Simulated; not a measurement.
# ZnO (P6_3mc): V_Zn, q = +1

One charge state (+1) of a vacancy in ZnO (P6_3mc), run in a cell of 32 host atoms with 1 Zn taken out.

Program: an electronic-structure code. Level of theory: plane-wave PAW DFT, r2SCAN; relaxation and single points of a defect supercell at fixed charge in a uniform background. Results are calculated unless marked as measured.

### Step 1. Starting point

The cell holds 31 atoms: 15 Zn and 16 O. Its edges and angles: a = 6.470 Å, b = 6.470 Å, c = 10.424 Å, α = 90.0°, β = 90.0°, γ = 120.0°. It derives from ZnO (space group P6_3mc). Nearest the centre at fractional (0.667, 0.333, 0.500): O3 at 1.97 Å, O26 at 1.97 Å, O19 at 1.97 Å, O23 at 1.98 Å, Zn5 at 3.21 Å, Zn28 at 3.21 Å, Zn21 at 3.21 Å, Zn1 at 3.21 Å. The cell carries charge +1.

Structure file:

```xyz
31
Lattice="6.4698 0.0000 0.0000 -3.2349 5.6030 0.0000 0.0000 0.0000 10.4244" Properties=species:S:1:pos:R:3 pbc="T T T"
Zn    1.6174    0.9338    2.6083
Zn    0.0000    1.8677    0.0022
O     1.6174    0.9338    4.5862
O     0.0000    1.8677    1.9801
Zn    1.6174    0.9338    7.8205
Zn    0.0000    1.8677    5.2144
O     1.6174    0.9338    9.7984
O     0.0000    1.8677    7.1923
Zn    0.0000    3.7353    2.6083
Zn   -1.6174    4.6692    0.0022
O     0.0000    3.7353    4.5862
O    -1.6174    4.6692    1.9801
Zn    0.0000    3.7353    7.8205
Zn   -1.6174    4.6692    5.2144
O     0.0000    3.7353    9.7984
O    -1.6174    4.6692    7.1923
Zn    4.8523    0.9338    2.6083
Zn    3.2349    1.8677    0.0022
O     4.8523    0.9338    4.5862
O     3.2349    1.8677    1.9801
Zn    4.8523    0.9338    7.8205
O     4.8523    0.9338    9.7984
O     3.2349    1.8677    7.1923
Zn    3.2349    3.7353    2.6083
Zn    1.6174    4.6692    0.0022
O     3.2349    3.7353    4.5862
O     1.6174    4.6692    1.9801
Zn    3.2349    3.7353    7.8205
Zn    1.6174    4.6692    5.2144
O     3.2349    3.7353    9.7984
O     1.6174    4.6692    7.1923
```

The host's dielectric constants go in as inputs: (5.30, 5.30, 5.34) for the electrons alone, (10.07, 10.07, 10.93) with the ions, from a response run on this crystal (DFPT, PBEsol) at that run's own cell.

The cell's shortest repeat is 6.5 Å.

Spin is on, and the cell's moment is fixed at 1 μB.

### Step 2. Relaxing the atoms, r2SCAN

Random displacements of about 0.05 Å break the site symmetry at the start, so that the relaxation can reach a distorted minimum if there is one. Forces are taken at one point at (¼, ¼, ¼). The cell holds 1 electron fewer than the neutral one, with a uniform background that keeps it neutral on the whole. The electron count is odd, so at least one spin is unpaired; this run locks the moment at 1 μB.

Input file qp1_M1.relax/input.yaml:

```yaml
crystal:
  lattice:
    - [3.23489549, 0.0, 0.0]
    - [-1.61744775, 2.80150168, 0.0]
    - [0.0, 0.0, 5.2122085]
  atoms:
    - { symbol: Zn, position: [0.66666667, 0.33333333, 0.50041752] }
    - { symbol: Zn, position: [0.33333333, 0.66666667, 0.00041752] }
    - { symbol: O, position: [0.66666667, 0.33333333, 0.87989248] }
    - { symbol: O, position: [0.33333333, 0.66666667, 0.37989248] }
  supercell: [2, 2, 2]
  defects: [{ vacancy: 21 }]
total_charge: 1
basis:
  ecutwfc: 500
  xc_grid: 2
hamiltonian:
  xc: r2scan
  pseudopotentials: { kind: paw, paw: { folder: soft_1 } }
kpoints:
  mp_grid: { grid: [1, 1, 1], shift: [0.25, 0.25, 0.25] }
magnetization:
  spin_polarized: true
  initial_magnetization: 1
  spin_locking: { lock_magnetization: hard }
scf:
  occupations: { method: fixed }
  max_iter: 60
output:
  forces: true
  charged_corrections: { epsilon: [5.3, 5.3, 5.34], static_epsilon: [10.07, 10.07, 10.93] }
relax:
  f_tol: 0.02
  max_steps: 80
  random_displacement: { amplitude: 0.05, seed: 9299 }
checkpoint:
  write: "../qp1_M1.relax.run"
  compress: false
  write_wavefunctions: true
  write_every: 100000
```

The run is started by

```bash
$ dft run input.yaml --threads 4 --pin off --max-ram 7536MiB --backend cpu --events-out ev --progress --plain --runs-dir out
```

Numbers of over 12 decimals in the logs are rounded to 6 here.

Log:

```text
[... repeated set-up lines and file paths are left out, and long positions are rounded to six places ...]
Warning: This run holds its total moment fixed (magnetization.spin_locking.lock_magnetization: hard) and mixes its density by anderson or broyden (scf.mixing.algorithm, typed or taken by auto). [...]
Engine: dft, x86_64-unknown-linux-gnu
Pseudopotentials: kind: paw
Pseudopotential: Zn, paw, valence charge 12, recommended cutoff 500 eV (meta_gga), soft_1/Zn.paw
Pseudopotential: O, paw, valence charge 6, recommended cutoff 500 eV (meta_gga), soft_1/O.paw
Functional definition: r2SCAN
  parameter k0 = 0.174
  parameter k1 = 0.065
  parameter a1 = 4.9479
  exchange = r2scan_x(k0 = k0, k1 = k1, a1 = a1)
  correlation = r2scan_c
Crystal: 31 atoms, lattice volume = 377.888 Å³
Basis set: ecut = 500 eV, 9573 PW (Γ), exchange–correlation on 96×96×160 points (8 copies of the dense FFT grid, shifted against one another)
Bands: 169, of which v1, the nominal top of the filled ones, is band 138 counted from 1 (137 counted from 0)
Symmetry: 1 space group operations
k-points: 1
Non-local potential: Zn, projectors of the file, l = 0: 2, l = 1: 2, l = 2: 3, l = 3: 1
Non-local potential: O, projectors of the file, l = 0: 2, l = 1: 2, l = 2: 1
PAW form: soft (Blöchl's): semilocal exchange-correlation on the pseudo side does not see the compensation charge
PAW frozen core: Zn, regenerated for the run's functional (the file was generated under x = pbe(κ = 0.804, μ = 0.219515), c = pbe(β = 0.066725))
PAW frozen core: O, regenerated for the run's functional (the file was generated under x = pbe(κ = 0.804, μ = 0.219515), c = pbe(β = 0.066725))
PAW one-centre angular grid: Zn, 590 points (default); XC on 160 Gauss nodes
PAW one-centre angular grid: O, 302 points (default); XC on 160 Gauss nodes
Initial density: superposition of atomic densities (chi_scale 0.1, normalization cell, long waves kept (reshape's long-wave potential 0.58 eV rms))
Starting moments: Σ|m| = 1 μB on 31 of 31 sites
Initial wavefunctions: pseudopotential atomic-orbital guess
Functional: x = r2scan, c = r2scan; τ floored in thin density (d = 2e-4 eV/Å³)
SCF iter   1: F=—  HF=-59006.934657 eV  |F-HF|=—  |Δ(HF+E_count)|=         —  Δρ=7.90e-2 (↑7.06e-2 ↓7.90e-2)  dr2=5.73e1  dr2_τ=2.44e-1  dr2_m=2.85e-1  M=1.000 μB ∫|m|=1.075 μB  β_m=1.20  ethr=3.10e-3  ⟨swp⟩=4.0  Hψ=1236  notcnv=0  defer=58
preconditioner: auto → Resta (q_TF=auto, 2.588 Å⁻¹)  ε∞=5.4  [insulator: Δε(μ)=0.360 eV  Ē_g=15.046 eV  n_scr=110 (ndim 8)  ℏωp=31.7 eV  f_vac=0.016  ε∞_Penn≈5.4]
spin=Collinear: Resta preconditioning applied to the charge; magnetization (m = ρ↑ − ρ↓) channel mixes plain (no charge-response kernel on spin).
SCF iter   2: F=—  HF=-58995.845465 eV  |F-HF|=—  |Δ(HF+E_count)|=    1.11e1  Δρ=4.67e-2 (↑4.67e-2 ↓4.25e-2)  dr2=2.68e1  dr2_τ=2.83e-1  dr2_m=4.77e-2  M=1.000 μB ∫|m|=1.235 μB  β_m=1.20  ethr=3.10e-3  ⟨swp⟩=2.0  Hψ=634  notcnv=0  defer=58  κ⁻¹=1.0e0(r=1)
SCF iter   3: F=—  HF=-58994.757622 eV  |F-HF|=—  |Δ(HF+E_count)|=    1.09e0  Δρ=3.18e-2 (↑2.77e-2 ↓3.18e-2)  dr2=1.40e1  dr2_τ=1.93e-1  dr2_m=1.38e-1  M=1.000 μB ∫|m|=1.577 μB  β_m=1.20  ethr=3.10e-3  ⟨swp⟩=2.0  Hψ=644  notcnv=0  defer=59  κ⁻¹=1.9e-1(r=2)
SCF iter   4: F=—  HF=-58993.570632 eV  |F-HF|=—  |Δ(HF+E_count)|=    1.19e0  Δρ=1.72e-2 (↑1.72e-2 ↓1.55e-2)  dr2=4.33e0  dr2_τ=3.80e-2  dr2_m=6.65e-2  M=1.000 μB ∫|m|=2.214 μB  β_m=1.20  ethr=3.10e-3  ⟨swp⟩=3.0  Hψ=558  notcnv=0  defer=59  κ⁻¹=2.4e-2(r=3)
SCF iter   5: F=—  HF=-58993.305352 eV  |F-HF|=—  |Δ(HF+E_count)|=   2.65e-1  Δρ=1.07e-2 (↑8.87e-3 ↓1.07e-2)  dr2=1.74e0  dr2_τ=1.66e-2  dr2_m=2.42e-2  M=1.000 μB ∫|m|=2.416 μB  β_m=1.20  ethr=1.57e-3  ⟨swp⟩=2.0  Hψ=497  notcnv=0  defer=59  κ⁻¹=1.1e-2(r=4)
SCF iter   6: F=—  HF=-58993.342561 eV  |F-HF|=—  |Δ(HF+E_count)|=   3.72e-2  Δρ=5.81e-3 (↑5.81e-3 ↓5.29e-3)  dr2=3.44e-1  dr2_τ=3.34e-3  dr2_m=1.39e-2  M=1.000 μB ∫|m|=2.508 μB  β_m=1.20  ethr=6.34e-4  ⟨swp⟩=2.0  Hψ=551  notcnv=0  defer=59  κ⁻¹=1.9e-3(r=5)
SCF iter   7: F=—  HF=-58993.516401 eV  |F-HF|=—  |Δ(HF+E_count)|=   1.74e-1  Δρ=4.63e-3 (↑4.63e-3 ↓3.94e-3)  dr2=2.09e-1  dr2_τ=2.43e-3  dr2_m=7.77e-3  M=1.000 μB ∫|m|=2.476 μB  β_m=1.20  ethr=1.25e-4  ⟨swp⟩=2.5  Hψ=598  notcnv=0  defer=59  κ⁻¹=8.5e-4(r=6)
SCF iter   8: F=—  HF=-58993.614004 eV  |F-HF|=—  |Δ(HF+E_count)|=   9.76e-2  Δρ=2.86e-3 (↑2.66e-3 ↓2.86e-3)  dr2=4.61e-2  dr2_τ=1.01e-3  dr2_m=9.21e-3  M=1.000 μB ∫|m|=2.625 μB  β_m=1.20  ethr=7.60e-5  ⟨swp⟩=2.0  Hψ=559  notcnv=0  defer=59  κ⁻¹=2.8e-4(r=7)
SCF iter   9: F=—  HF=-58993.660474 eV  |F-HF|=—  |Δ(HF+E_count)|=   4.65e-2  Δρ=6.68e-3 (↑6.68e-3 ↓1.89e-3)  dr2=2.53e-1  dr2_τ=3.85e-3  dr2_m=4.17e-2  M=1.000 μB ∫|m|=2.837 μB  β_m=1.20  ethr=1.67e-5  ⟨swp⟩=3.0  Hψ=599  notcnv=0  defer=59  κ⁻¹=2.7e-4(r=8)
SCF iter  10: F=—  HF=-58993.658960 eV  |F-HF|=—  |Δ(HF+E_count)|=   1.51e-3  Δρ=6.57e-3 (↑6.57e-3 ↓1.92e-3)  dr2=2.42e-1  dr2_τ=3.75e-3  dr2_m=4.07e-2  M=1.000 μB ∫|m|=2.826 μB  β_m=1.20  ethr=1.67e-5  ⟨swp⟩=1.0  Hψ=292  notcnv=0  defer=48  κ⁻¹=4.2e-7(r=8)
SCF iter  11: F=—  HF=-58993.652674 eV  |F-HF|=—  |Δ(HF+E_count)|=   6.29e-3  Δρ=5.74e-3 (↑5.74e-3 ↓2.05e-3)  dr2=1.78e-1  dr2_τ=2.97e-3  dr2_m=3.36e-2  M=1.000 μB ∫|m|=2.810 μB  β_m=1.20  ethr=1.67e-5  ⟨swp⟩=2.0  Hψ=295  notcnv=0  defer=46  κ⁻¹=1.8e-6(r=8)
SCF iter  12: F=—  HF=-58993.662065 eV  |F-HF|=—  |Δ(HF+E_count)|=   9.39e-3  Δρ=2.96e-3 (↑2.96e-3 ↓2.18e-3)  dr2=3.34e-2  dr2_τ=9.07e-4  dr2_m=1.47e-2  M=1.000 μB ∫|m|=2.794 μB  β_m=1.20  ethr=1.67e-5  ⟨swp⟩=2.0  Hψ=545  notcnv=0  defer=59  κ⁻¹=4.5e-6(r=8)
SCF iter  13: F=—  HF=-58993.677677 eV  |F-HF|=—  |Δ(HF+E_count)|=   1.56e-2  Δρ=5.31e-3 (↑5.31e-3 ↓1.52e-3)  dr2=1.22e-1  dr2_τ=2.75e-3  dr2_m=3.47e-2  M=1.000 μB ∫|m|=2.844 μB  β_m=1.20  ethr=1.22e-5  ⟨swp⟩=2.5  Hψ=545  notcnv=0  defer=59  κ⁻¹=8.4e-6(r=8)
SCF iter  14: F=—  HF=-58993.677781 eV  |F-HF|=—  |Δ(HF+E_count)|=   1.04e-4  Δρ=5.10e-3 (↑5.10e-3 ↓1.89e-3)  dr2=1.03e-1  dr2_τ=2.72e-3  dr2_m=3.72e-2  M=1.000 μB ∫|m|=2.830 μB  β_m=1.20  ethr=1.22e-5  ⟨swp⟩=2.0  Hψ=544  notcnv=0  defer=59  κ⁻¹=2.5e-3(r=7)
SCF iter  15: F=—  HF=-58993.718321 eV  |F-HF|=—  |Δ(HF+E_count)|=   4.05e-2  Δρ=5.49e-3 (↑5.49e-3 ↓5.41e-3)  dr2=4.31e-1  dr2_τ=5.98e-3  dr2_m=3.85e-2  M=1.000 μB ∫|m|=2.987 μB  β_m=1.20  ethr=1.22e-5  ⟨swp⟩=3.0  Hψ=729  notcnv=0  defer=59
Mixer restart at iter 15: flushing history
[...]
NSCF: frozen V_eff on 1 k-points
the band table was solved once a step of the walk had ended and its energy, with any forces and stress, was formed, with the checks that follow a solve (1473 applications of the Hamiltonian). They found nothing against the state; [...]
iter 1 solved again at ethr=2.09e-11 eV; its pass at ethr=3.10e-3 eV (dr2=5.75e-8 eV) is discarded
SCF iter   1: F=—  HF=-58994.514936 eV  |F-HF|=—  |Δ(HF+E_count)|=         —  Δρ=2.69e-6 (↑2.12e-6 ↓2.69e-6)  dr2=5.74e-8  dr2_τ=1.16e-9  dr2_m=3.91e-9  M=1.000 μB ∫|m|=3.241 μB  β_m=1.20  ethr=2.09e-11  ⟨swp⟩=1.0  Hψ=944  notcnv=0
SCF iter   2: F=-58994.514936 eV  HF=-58994.514936 eV  |F-HF|=4.01e-9  |Δ(HF+E_count)|=   7.20e-9  Δρ=1.49e-6 (↑1.42e-6 ↓1.49e-6)  dr2=2.83e-8  dr2_τ=2.43e-10  dr2_m=2.47e-10  M=1.000 μB ∫|m|=3.241 μB  ethr=2.09e-11  ⟨swp⟩=3.0  Hψ=885  notcnv=0
SCF 7 converged in 2 iterations: F = -58994.514936 eV  dr2 = 2.83e-8
NSCF: frozen V_eff on 1 k-points
the band table was solved once a step of the walk had ended and its energy, with any forces and stress, was formed, with the checks that follow a solve (1106 applications of the Hamiltonian). They found nothing against the state; [...]
SCF converged after 2 iterations
Stability not checked: this state was not tested for a lower state beside it, because the mixer in use, unlike msr1, does not test its closes by its own steps (another_mixer; see scf.mixing.algorithm and scf.lower_state_search)
Magnetization: 1.0000 μB (138.0000 up, 137.0000 down)
Absolute magnetization: 3.2584 μB (∫|ρ↑−ρ↓|, with the PAW one-centre terms)
Spin contamination: 0.9756 ħ² per cell (⟨S²⟩ above its minimum at these occupations)
Per-site moments (μB) at R_I (Å): [(0.024829, 0.804909), (-0.012335, 0.807273), (0.502698, 0.795412), [... 28 left out ...]
Free energy (F): -58994.514936 eV
Harris-Foulkes:  -58994.514936 eV  (|F-HF|=4.01e-9)
Internal energy: -58994.514936 eV  (E = F + TS)
E sigma→0 (E₀):  -58994.514936 eV
Fermi energy:    5.751020 (↑ 5.751020, ↓ 5.739143) eV
--- Per-component energies (eV) ---
  E_band       = 142.790184
  E_kinetic    = 4866.391009
  E_local      = -35380.039649  (includes V_loc(G=0)·N_el)
  E_nonlocal   = 13286.941776
  E_hartree    = 13445.912814
  E_xc         = -2160.803377
  E_vxc        = -2371.714800  (∫ρ·V_xc dr)
  E_paw        = -31398.486861  (= ΣΔE_a)
  E_vpaw       = -7291.856533  (= ΣTr[D̂ρ^β])
  E_aug_tail   = 0.005015  (compensation charges beyond the density's cutoff)
  E_vtau       = 141.233254  (kinetic-family band-sum trace: ∫τ·v_τ [+ j·A + Jᵃ·Aᵃ] dr)
  E_ewald      = -21651.185351
  E_core_change = -3.250311  (= ΣΔE_core)
  E_smearing   = -0.000000  (= −TS)
  E_closure    = -0.000000  (closes the sum)
  E_deformation_potential = 13.506987  (in the stress; not in F)
  Σ components = -58994.514936   (vs F -58994.514936, Δ=0.00e0)
--- Forces (eV/Å), atoms counted from 1 ---
  atom   1  Zn     0.00543710     0.00391702     0.00768637
  atom   2  Zn     0.00129506    -0.00392451    -0.00396201
  atom   3  O     -0.00260737     0.00332615     0.00270462
  atom   4  O     -0.00441448    -0.00379852    -0.00364151
  atom   5  Zn     0.00015403     0.00098125    -0.00461890
  atom   6  Zn    -0.00039741    -0.01075339    -0.00444951
  atom   7  O     -0.00722650    -0.00396325     0.00257779
  atom   8  O      0.00193171    -0.00385129     0.00007226
  atom   9  Zn    -0.00116123     0.00134372     0.00603594
  atom  10  Zn    -0.00206272     0.00219480    -0.00583320
  atom  11  O     -0.00032436    -0.00314237    -0.00272167
  atom  12  O     -0.00054491    -0.00094570    -0.00170135
  atom  13  Zn    -0.00662204     0.00122012     0.00134087
  atom  14  Zn    -0.00709025     0.00188623     0.00097191
  atom  15  O     -0.00276903    -0.00097977    -0.00281859
  atom  16  O     -0.00005038     0.00143078     0.00322608
  atom  17  Zn    -0.00487310     0.00354239     0.00718204
  atom  18  Zn     0.00424775    -0.00069357    -0.00207968
  atom  19  O      0.00724104    -0.00778696     0.00263316
  atom  20  O      0.00437143    -0.00345172     0.00272676
  atom  21  Zn    -0.00398003     0.00172336     0.00048832
  atom  22  O      0.00343423    -0.00282762     0.00088621
  atom  23  O      0.00436662     0.00006733    -0.00028804
  atom  24  Zn    -0.00057973    -0.00094518    -0.00328399
  atom  25  Zn     0.00622029     0.00448323    -0.00497357
  atom  26  O     -0.00302569     0.00376464     0.00700648
  atom  27  O      0.00057837     0.00178726     0.00220270
  atom  28  Zn    -0.00291220    -0.00641179    -0.00137533
  atom  29  Zn     0.00688537     0.01115847    -0.00467245
  atom  30  O      0.00117055     0.00944146     0.00250676
  atom  31  O      0.00315729     0.00045696    -0.00001788
  max |Σ_I F_I| component: 3.81e-3 eV/Å
--- Charged-cell corrections in eV (Makov–Payne, q = +1.000 e, ε = [10.070, 10.070, 10.930]) ---
  F (periodic)     = -58994.514936  (uncorrected; the corrections below are reported, never added to it)
  E_corr1          = +0.248548  (monopole, q²α_M/2ε̄L, of the cell on which ε is isotropic)
  F Makov-Payne    = -58994.266388  (F + E_corr1; no measured alignment; for a localised charge, not one spread in a band: unchecked)
  no potential alignment in this run, which stands beside a crystal: run the host's input off dft write-host-input, and read the two finished runs by dft place-levels (neither reads a slab, a wire or a sheet, whose cell leaves a vacuum)
--- Band table (eV) ---
  k-point 0 ↑: bands = ["-13.2832", "-13.0027", "-12.8369", "-12.5965", [... 161 left out ...] "16.2136", "16.2481", "16.3503", "16.6918"]
  k-point 0 ↓: bands = ["-12.9792", "-12.6285", "-12.5303", "-12.4707", [... 161 left out ...] "16.2176", "16.2666", "16.3938", "16.7386"]
--- Relaxed structure (6 steps of the walk, 5 accepted, 0 SCFs on fresh bases) ---
  F+E_penalty+E_count = -58994.51493586 eV   max|allowed force component| = 1.119e-2 eV/Å
  atoms:
    - { symbol: Zn, position: [0.334440, 0.165660, 0.248078] }
    - { symbol: Zn, position: [0.165398, 0.338083, -0.002142] }
    - { symbol: O, position: [0.293342, 0.148756, 0.433941] }
    - { symbol: O, position: [0.167716, 0.332593, 0.186801] }
    - { symbol: Zn, position: [0.336101, 0.167297, 0.747809] }
    - { symbol: Zn, position: [0.169026, 0.342352, 0.502019] }
    - { symbol: O, position: [0.331665, 0.170112, 0.938164] }
    - { symbol: O, position: [0.169757, 0.334834, 0.690466] }
    - { symbol: Zn, position: [0.335477, 0.665809, 0.245789] }
    - { symbol: Zn, position: [0.165354, 0.837265, -0.001742] }
    - { symbol: O, position: [0.334391, 0.668195, 0.438135] }
    - { symbol: O, position: [0.167884, 0.832028, 0.187925] }
    - { symbol: Zn, position: [0.337126, 0.667718, 0.751089] }
    - { symbol: Zn, position: [0.170768, 0.831612, 0.502207] }
    - { symbol: O, position: [0.332030, 0.670197, 0.939725] }
    - { symbol: O, position: [0.168772, 0.833694, 0.690757] }
    - { symbol: Zn, position: [0.835459, 0.165906, 0.248722] }
    - { symbol: Zn, position: [0.664104, 0.337166, -0.000755] }
    - { symbol: O, position: [0.850990, 0.151298, 0.435127] }
    - { symbol: O, position: [0.667084, 0.331431, 0.189650] }
    - { symbol: Zn, position: [0.837483, 0.166904, 0.748045] }
    - { symbol: O, position: [0.831460, 0.170203, 0.937959] }
    - { symbol: O, position: [0.669858, 0.333783, 0.705852] }
    - { symbol: Zn, position: [0.834510, 0.664380, 0.247522] }
    - { symbol: Zn, position: [0.664138, 0.837129, -0.001627] }
    - { symbol: O, position: [0.850656, 0.702357, 0.433678] }
    - { symbol: O, position: [0.668452, 0.832828, 0.187325] }
    - { symbol: Zn, position: [0.836733, 0.667989, 0.749539] }
    - { symbol: Zn, position: [0.661649, 0.832395, 0.501952] }
    - { symbol: O, position: [0.831374, 0.670011, 0.939100] }
    - { symbol: O, position: [0.669196, 0.834103, 0.690319] }
```

Run time: 83 s. Hardware: 4 threads of AMD EPYC 7B13 (Zen 3), shared host; peak memory 1.4 GiB; 5.4 min of CPU time.

The steps of the relaxation:

| step | energy less that of the first step (eV) | largest force component (eV/Å) |
| --- | --- | --- |
| 1 | 0.0000 | 1.0309 |
| 2 | -0.4902 | 0.6130 |
| 3 | -0.7581 | 0.1453 |
| 4 | -0.7675 | 0.0623 |
| 5 | -0.7660 | 0.0781 |
| 6 | -0.7708 | 0.0112 |

Relaxation step 5 was tried and not accepted.

The atoms that moved most (Å, from the sites as typed, ahead of the random displacement, the mean shift of all atoms taken out):

| atom | dx | dy | dz | length |
| --- | --- | --- | --- | --- |
| O3 | -0.201 | -0.107 | -0.052 | 0.234 |
| O26 | -0.003 | 0.193 | -0.055 | 0.201 |
| O19 | 0.164 | -0.093 | -0.040 | 0.193 |
| O23 | 0.019 | -0.004 | 0.176 | 0.177 |
| Zn6 | -0.014 | 0.044 | 0.029 | 0.054 |
| Zn14 | 0.032 | -0.016 | 0.031 | 0.048 |
| Zn29 | -0.030 | -0.012 | 0.029 | 0.043 |
| Zn9 | 0.017 | -0.012 | -0.036 | 0.041 |

Final coordinates:

```xyz
31
Lattice="6.4698 0.0000 0.0000 -3.2349 5.6030 0.0000 0.0000 0.0000 10.4244" Properties=species:S:1:pos:R:3 pbc="T T T"
Zn    1.6279    0.9282    2.5861
Zn   -0.0236    1.8943   -0.0223
O     1.4167    0.8335    4.5236
O     0.0092    1.8635    1.9473
Zn    1.6333    0.9374    7.7955
Zn   -0.0139    1.9182    5.2333
O     1.5955    0.9531    9.7798
O     0.0151    1.8761    7.1977
Zn    0.0166    3.7305    2.5622
Zn   -1.6387    4.6912   -0.0182
O     0.0019    3.7439    4.5673
O    -1.6054    4.6619    1.9590
Zn    0.0211    3.7412    7.8297
Zn   -1.5853    4.6595    5.2352
O    -0.0199    3.7551    9.7961
O    -1.6050    4.6712    7.2007
Zn    4.8686    0.9296    2.5928
Zn    3.2059    1.8891   -0.0079
O     5.0163    0.8477    4.5359
O     3.2437    1.8570    1.9770
Zn    4.8784    0.9352    7.7979
O     4.8288    0.9536    9.7777
O     3.2541    1.8702    7.3581
Zn    3.2499    3.7225    2.5803
Zn    1.5888    4.6904   -0.0170
O     3.2315    3.9353    4.5208
O     1.6306    4.6663    1.9528
Zn    3.2526    3.7427    7.8135
Zn    1.5880    4.6639    5.2326
O     3.2114    3.7541    9.7896
O     1.6313    4.6735    7.1962
```

The largest force component ends at 0.0112 eV/Å, within the tolerance of 0.02 eV/Å. The energy fell by 0.77 eV, counted from the randomly displaced start.

Neighbours of the ideal centre at the end:

| atom | distance (Å) |
| --- | --- |
| O23 | 2.144 |
| O19 | 2.162 |
| O26 | 2.181 |
| O3 | 2.203 |
| Zn5 | 3.177 |
| Zn21 | 3.201 |
| Zn28 | 3.205 |
| Zn1 | 3.221 |
| Zn6 | 3.221 |
| Zn24 | 3.222 |
| Zn29 | 3.225 |
| Zn14 | 3.227 |
| Zn17 | 3.228 |
| O20 | 3.237 |

[end of part 1 of 2]

[Logs are printed without paths, hosts, clocks, repeated set-up lines and the standing remarks that a program may print on its own settings, such as how far it seeks lower states.]

[Hosts, paths, dates, database ids (printed as entryN), source tags and the programs' standing remarks are cut or masked in the printed files.]

[A defect's name tells the site on which it was built; relaxed atoms can leave that site.]

[For some hosts the program warned that the k-mesh of the response run may be too coarse for force constants and the static dielectric constant; such warnings are not shown here.]
